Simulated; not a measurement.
# Moving the knobs of a GW run on CsPbBr3 (Pm-3m)

A base run on CsPbBr3 (Pm-3m), then changed inputs.

Calculated with an electronic-structure code; G0W0 on PBE, plane waves, PAW; PAW set soft_1.

This is a report of a sequence of runs, with most program output left out.

## Step 1: The structure

Symmetry: Pm-3m, No. 221, cubic system. Conventional cell: a = 5.870 Å, b = 5.870 Å, c = 5.870 Å, α = 90.00°, β = 90.00°, γ = 90.00°. Nearest to Cs lie 12 Br at 4.15 Å. Pb has 6 Br at 2.94 Å nearest. Br has 2 Pb at 2.94 Å and 4 Cs at 4.15 Å nearest. Farther neighbours and most contacts between anions are not listed.

The cell and positions come from the Crystallography Open Database and are kept as given unless a step says otherwise. Spin-orbit coupling is left out unless a step names it.

## Step 2: The base run: 2×2×2 mesh, 459 empty bands, screening to 100 eV, PAW set soft_1 files

G0W0 replaces the xc potential by the self-energy, built once from these orbitals. Only a window of levels is corrected, while the sums run over the empty bands that the input names. This step takes PAW set soft_1 files.

input.yaml

```yaml
crystal:
  lattice:
    - [5.87, 0.0, 0.0]
    - [0.0, 5.87, 0.0]
    - [0.0, 0.0, 5.87]
  atoms:
    - { symbol: Cs, position: [0.0, 0.0, 0.0] }
    - { symbol: Pb, position: [0.5, 0.5, 0.5] }
    - { symbol: Br, position: [0.0, 0.5, 0.5] }
    - { symbol: Br, position: [0.5, 0.0, 0.5] }
    - { symbol: Br, position: [0.5, 0.5, 0.0] }
kpoints:
  mp_grid: { grid: [2, 2, 2] }
hamiltonian:
  xc: pbe
  pseudopotentials: { kind: paw, paw: { folder: soft_1 } }
scf:
  occupations: { method: fixed }
gw:
  n_empty_bands: 459
  ecut_chi: 100
  qp_bands: [v2, c2]
  qp_kpoints: band_edges
  screening: { model: contour_deformation }
```

Launch:

```sh
$ dft run input.yaml --threads 2 --pin off --max-ram 92160MiB --backend cuda --events-out ev --progress --plain --runs-dir out --devices 1 --max-vram 13GiB
```

It took 6.4 s on 1 × NVIDIA H100 80GB HBM3 (shared by 6 runs) with 2 threads of AMD EPYC 7R13 (Zen 3), shared host; peak memory 1.4 GiB; 6.7 s of CPU time.

This step gave:

* bands summed: 481
* RPA ε∞ on this mesh (eigenvalues): 11.79, 11.79, 11.79
* plane waves in the screening matrix: 461
* q-points in the mesh: 8
* G0W0 gap on the mesh: 2.357 eV
* k of the valence top: -0.5, -0.5, -0.5
* k of the conduction bottom: -0.5, -0.5, -0.5
* starting gap on the mesh: 1.471 eV
* Z at the valence top: 0.7495
* Z at the conduction bottom: 0.7665
* least direct G0W0 gap on the computed points: 2.357 eV

The gap on the mesh goes from 1.47 eV to 2.36 eV, a correction of +0.89 eV. Between the two edge states, bare exchange in place of the xc potential would open the gap by 6.14 eV, and correlation takes back 5.25 eV.

## Step 3: Variant: potentials

Other atomic data (norm-conserving) test the pseudisation: the cutoff goes from 420 to 850 eV, with the same valence electrons.

This step: G0W0 on PBE, plane waves, norm-conserving pseudopotentials.

input.yaml: that of step 2 with these lines changed.

```diff
@@ -15,3 +15,3 @@
   xc: pbe
-  pseudopotentials: { kind: paw, paw: { folder: soft_1 } }
+  pseudopotentials: { kind: nc }
 scf:
```

Wall time 11 s (1 × NVIDIA H100 80GB HBM3 (shared by 6 runs) with 2 threads); peak memory 1.8 GiB.

The G0W0 gap on the mesh is 2.326 eV.

Against the base:

```
setting            base          variant
  files  PAW set soft_1  norm-conserving
```

```
                                    quantity  variant   base
                    starting gap on the mesh    1.464  1.471
                        G0W0 gap on the mesh    2.326  2.357
least direct G0W0 gap on the computed points    2.326  2.357
                        Z at the valence top    0.749  0.750
                  Z at the conduction bottom    0.766  0.766
```

## Step 4: Variant: potentials

This step: G0W0 on PBE, plane waves, PAW.

input.yaml: that of step 3 with these lines changed.

```diff
@@ -15,3 +15,3 @@
   xc: pbe
-  pseudopotentials: { kind: nc }
+  pseudopotentials: { kind: paw, source: dft }
 scf:
```

It took 13 s on 1 × NVIDIA H100 80GB HBM3 (shared by 6 runs) with 2 threads; peak memory 1.8 GiB; 17 s of CPU time.

The G0W0 gap on the mesh is 2.331 eV.

Against the base:

```
setting            base   variant
  files  PAW set soft_1  hard PAW
```

```
                                    quantity  variant   base
                    starting gap on the mesh    1.470  1.471
                        G0W0 gap on the mesh    2.331  2.357
least direct G0W0 gap on the computed points    2.331  2.357
                        Z at the valence top    0.750  0.750
                  Z at the conduction bottom    0.767  0.766
```

## Step 5: Variant: frequency model

A plasmon pole stands in for the full frequency dependence of the screening; this run shows what that costs in accuracy.

This step: G0W0 on PBE, plane waves, PAW; PAW set soft_1.

input.yaml: that of step 4 with these lines changed.

```diff
@@ -15,3 +15,3 @@
   xc: pbe
-  pseudopotentials: { kind: paw, source: dft }
+  pseudopotentials: { kind: paw, paw: { folder: soft_1 } }
 scf:
@@ -23,2 +23,2 @@
   qp_kpoints: band_edges
-  screening: { model: contour_deformation }
+  screening: { model: godby_needs }
```

Run time: 15 s. Hardware: 1 × NVIDIA H100 80GB HBM3 (shared by 6 runs) with 2 threads; peak memory 1.4 GiB; 16 s of CPU time.

The G0W0 gap on the mesh is 2.331 eV.

Against the base:

```
        setting                 base       variant
frequency model  contour deformation  plasmon pole
```

```
                                    quantity  variant   base
                    starting gap on the mesh    1.471  1.471
                        G0W0 gap on the mesh    2.331  2.357
least direct G0W0 gap on the computed points    2.331  2.357
                        Z at the valence top    0.781  0.750
                  Z at the conduction bottom    0.800  0.766
```

## Step 6: Summary of results

```yaml
base: 2.36 eV, 6.4 s
potentials: 2.33 eV, 11 s
potentials: 2.33 eV, 13 s
frequency_model: 2.33 eV, 15 s
```

**Reading.** Potentials: the gap moves by −0.03 eV (the plane-wave cutoff goes from 420 to 850 eV). Potentials: the gap moves by −0.03 eV and the time by a factor of 2.0 (the plane-wave cutoff goes from 420 to 680 eV). Frequency model: the gap moves by −0.03 eV and the time by a factor of 2.4. All runs here use a coarse mesh and modest cutoffs; they test settings and are not final values. The 2×2×2 mesh is coarse for this cell (its supercell is 12 Å along the shortest edge). The RPA ε∞ on it, from the PBE start, is 11.79; such meshes misread the long-range screening, most where the gap is narrow. Where an edge is built on 6p states of lead, bismuth or thallium, scalar-relativistic gaps usually stand too wide, by a few tenths to over one eV. This is the ideal cubic cell; many perovskites, halides above all, are cubic only on average, and local tilts or off-centring can widen the gap. The many-body steps are scalar-relativistic: spin-orbit coupling is not in them.

[Paths, hosts, dates, memory and timing lines, banners, echoed tables and standing remarks are left out of the program output.]

[Logs are printed without paths, hosts, clocks, repeated set-up lines and the standing remarks that a program may print on its own settings, such as how far it seeks lower states.]

[Runs of the session that timed out or met a known fault of the program may be left out.]

[Cells called generated may have been cut or substituted from an entry of the Crystallography Open Database or the Materials Project.]

[Hosts, paths, dates, database ids (printed as entryN), source tags and the programs' standing remarks are cut or masked in the printed files.]
